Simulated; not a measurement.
# P_O in B2O3 (Cmc2_1): charge-transition levels, part 2 of 2

Aim: at which Fermi levels does P_O in B2O3 (Cmc2_1) change its charge? The model is a cell of 40 host atoms with 1 O taken out and 1 P put in.

Place-levels on PBE0 form with 0.329 exact exchange runs: charge-transition levels and formation energies with image-charge correction and potential alignment at the atomic sites.

So far. Step 9 (Placing the levels, PBEsol, a 2×2×2 Γ-centred mesh): Under PBEsol the gap is 8.42 eV, (0/−1) 4.42 eV; the stage before (PBEsol, at other k-points) gave a gap of 8.42 eV and levels within 0.01 eV of these. Step 10 (place-levels, PBEsol, a 3×3×3 Γ-centred mesh): Under PBEsol the gap is 8.42 eV, (0/−1) 4.41 eV; the stage before (PBEsol, at other k-points) gave a gap of 8.42 eV and levels within 0.01 eV of these.

### Step 12. Levels against the band edges, PBE0 form with 0.329 exact exchange

A charged cell interacts with its images and the background, and its potential has another zero than the host's. place-levels removes the first by a point-charge model, screened by the static dielectric constant since the ions have relaxed around the charge, and the second by comparing potentials at atoms far from the defect.

The host is a run of the defect-free crystal in the same cutoffs, grids and k-points, so that basis and sampling errors cancel in part in the differences. The host is run in a cell of 20 atoms on a matching mesh. Its band edges are searched through the zone by a band path, so the gap is smaller than, or equal to, that on the mesh.

Contents of levels.hyb.yaml:

```yaml
host:
  run: host.hyb.run
states: [qm1.hyb.run, q0_M1.hyb.run]
geometry_from:
  qm1.hyb.run: qm1.relax.run
  q0_M1.hyb.run: q0_M1.relax.run
  host.hyb.run: host.relax.run
```

On the command line:

```console
$ dft place-levels levels.hyb.yaml -- --threads 4 --pin off --max-ram 9420MiB
```

Output:

```text
(0/-1) 6.892 eV above the valence edge, 5.359 eV under the conduction edge
  edges by {"exchange":"pbe","correlation":"pbe","exx":{"coeff":0.329,"omega":null}}, gap 12.252 eV; the host is sampled to repeats of 6.20 Å
  the defect's cells are sampled to repeats of 6.20 Å, like sampling
  charge 0: +0.000 eV for its dipole among its images, +0.023 omitted
  charge -1: -16323.5461 eV with its correction of +0.184 eV, at epsilon [6.32, 6.24, 6.26], aligned at sites: +0.2950 eV, mean over 25 atomic sites at or beyond 3.10 Å from the host's site at [0.6221, 0.3769, 0.6231] by the defect at [0.6224, 0.3776, [...]
  of the host: a hybrid's levels can ripple along a path where its exchange mesh is coarse, and an extremum then takes the crest, of which none of its warnings tells: converge the edges in the exchange mesh (kpoints.mp_grid)
  of states[1] (q0_M1.hyb.run): its only k-point is the zone centre, where a defect's energies can be off by tenths of an eV or more: see "From the zone centre to a mesh" in the quickstart; [...]
  of states[0] (qm1.hyb.run): how wide its charge is, is not read beside other atoms or cores, and a band state would take no correction. [...]
```

Wall time 0.16 s (4 threads of Arm Neoverse V1, shared host).

Under PBE0 form with 0.329 exact exchange the gap is 12.25 eV, (0/−1) 6.89 eV.

Levels between the charges placed, in eV above the valence top:

```
                                     gap (eV)  (0/−1)
PBE0 form with 0.329 exact exchange     12.25    6.89
```

Corrections by state:

```
charge  moment (μB)  image terms and alignment (eV)  band filling (eV)                               ε used  over the lowest of its charge, as the program ranks them, band filling apart (eV)
     0          1.0                           0.000                  -                                    -                                                                              0.000
    −1          0.0                           0.184                  -  principal values (6.24, 6.26, 6.32)                                                                              0.000
```

From the program's caveats on the states, each cut to its opening words:

- charge 0 (1 μB), −1: its only k-point is the zone centre, where a defect's energies can be off by tenths of an eV or more
- charge 0 (1 μB): its sublattices stand up to 0.0890 Å off the host's, which by the two runs' forces adds about +0.07 eV to its energy against the host's, and moves the band [...]
- charge 0 (1 μB): its displacements don't fall off away from the defect: farther atoms stand 0.062 Å off the host's places
- charge 0 (1 μB): flagged: stability check not made
- charge −1: how wide its charge is, is not read beside other atoms or cores, and a band state would take no correction
- charge −1: the far atoms show a dipole or second moment of the defect's charge, for which the correction takes or leaves out 0.09 eV: further moments aren't read, and the [...]
- charge −1: its sublattices stand up to 0.0948 Å off the host's, which by the two runs' forces adds about +0.03 eV to its energy against the host's, and moves the band [...]
- charge −1: its displacements don't fall off away from the defect: farther atoms stand 0.064 Å off the host's places

### Step 13. The ladder

Levels between neighbouring charges, in eV above each run's own valence top:

```
                                                                             gap (eV)  (0/−1)  CPU time a state at this stage (restarts are quicker than cold starts)
                                   PBEsol on ideal sites, zone centre alone      8.40    4.13                                                                    16 s
                                    PBEsol, zone centre alone (relaxations)      8.41    4.57                                                                    47 s
                                                          PBEsol, (¼, ¼, ¼)      8.41    4.53                                                                    26 s
                                                 PBEsol, 2×2×2 shifted mesh      8.42    4.41                                                                    51 s
                                               PBEsol, 2×2×2 Γ-centred mesh      8.42    4.42                                                                    45 s
                                               PBEsol, 3×3×3 Γ-centred mesh      8.42    4.41                                                                 2.8 min
PBE0 form with 0.329 exact exchange on PBEsol structures, zone centre alone     12.25    6.89                                                                 1.9 min
```

### Step 14. Summary of results

* gap of the host: 12.25 eV (PBE0 form with 0.329 exact exchange)
* level (0/minus 1): 6.89 eV above the valence top
* lowest of the charges placed, just above the valence top (0.02 eV): 0
* lowest of the charges placed, just below the conduction bottom (0.02 eV): −1

Of the charges placed (−1 and 0), the lowest changes at 6.89 eV (0/−1) above the valence top, in a gap of 12.25 eV. Charges above 0 and below −1 were not placed, so these runs say nothing of levels that involve them. States placed: 0 at 1 μB; −1 at 0 μB. Other spin states or structures, where not listed, weren't placed. Under PBEsol, the change of sampling (one point at (¼, ¼, ¼) against a 3×3×3 Γ-centred mesh) moves a level by 0.12 eV, which is the scale of doubt on levels at the coarser sampling. Under PBEsol, the change of sampling (one point at (¼, ¼, ¼) against a 2×2×2 Γ-centred mesh) moves a level by 0.11 eV, which is the scale of doubt on levels at the coarser sampling. Under PBEsol, the change of sampling (one point at (¼, ¼, ¼) against a 2×2×2 shifted mesh) moves a level by 0.12 eV, which is the scale of doubt on levels at the coarser sampling. Under PBEsol, the change of sampling (the zone centre alone against a 3×3×3 Γ-centred mesh) moves a level by 0.16 eV, which is the scale of doubt on levels at the coarser sampling. Under PBEsol, the change of sampling (the zone centre alone against a 2×2×2 Γ-centred mesh) moves a level by 0.15 eV, which is the scale of doubt on levels at the coarser sampling. Under PBEsol, the change of sampling (the zone centre alone against a 2×2×2 shifted mesh) moves a level by 0.16 eV, which is the scale of doubt on levels at the coarser sampling. Limits: sampling at the zone centre alone can move energies of charged and open-shell states by tenths of an eV or more in cells of this size; the images are only 6.2 Å apart; the structures are those of PBEsol; force components of up to 0.34 eV/Å remain in a run at the final settings.

[Logs are printed without paths, hosts, clocks, repeated set-up lines and the standing remarks that a program may print on its own settings, such as how far it seeks lower states.]

[Hosts, paths, dates, database ids (printed as entryN), source tags and the programs' standing remarks are cut or masked in the printed files.]

[Where a table of states has a column of steps, it counts the stored structures, which are thinned; the runs took as many ionic steps or more.]

[A defect's name tells the site on which it was built; relaxed atoms can leave that site.]

[For some hosts the program warned that the k-mesh of the response run may be too coarse for force constants and the static dielectric constant; such warnings are not shown here.]
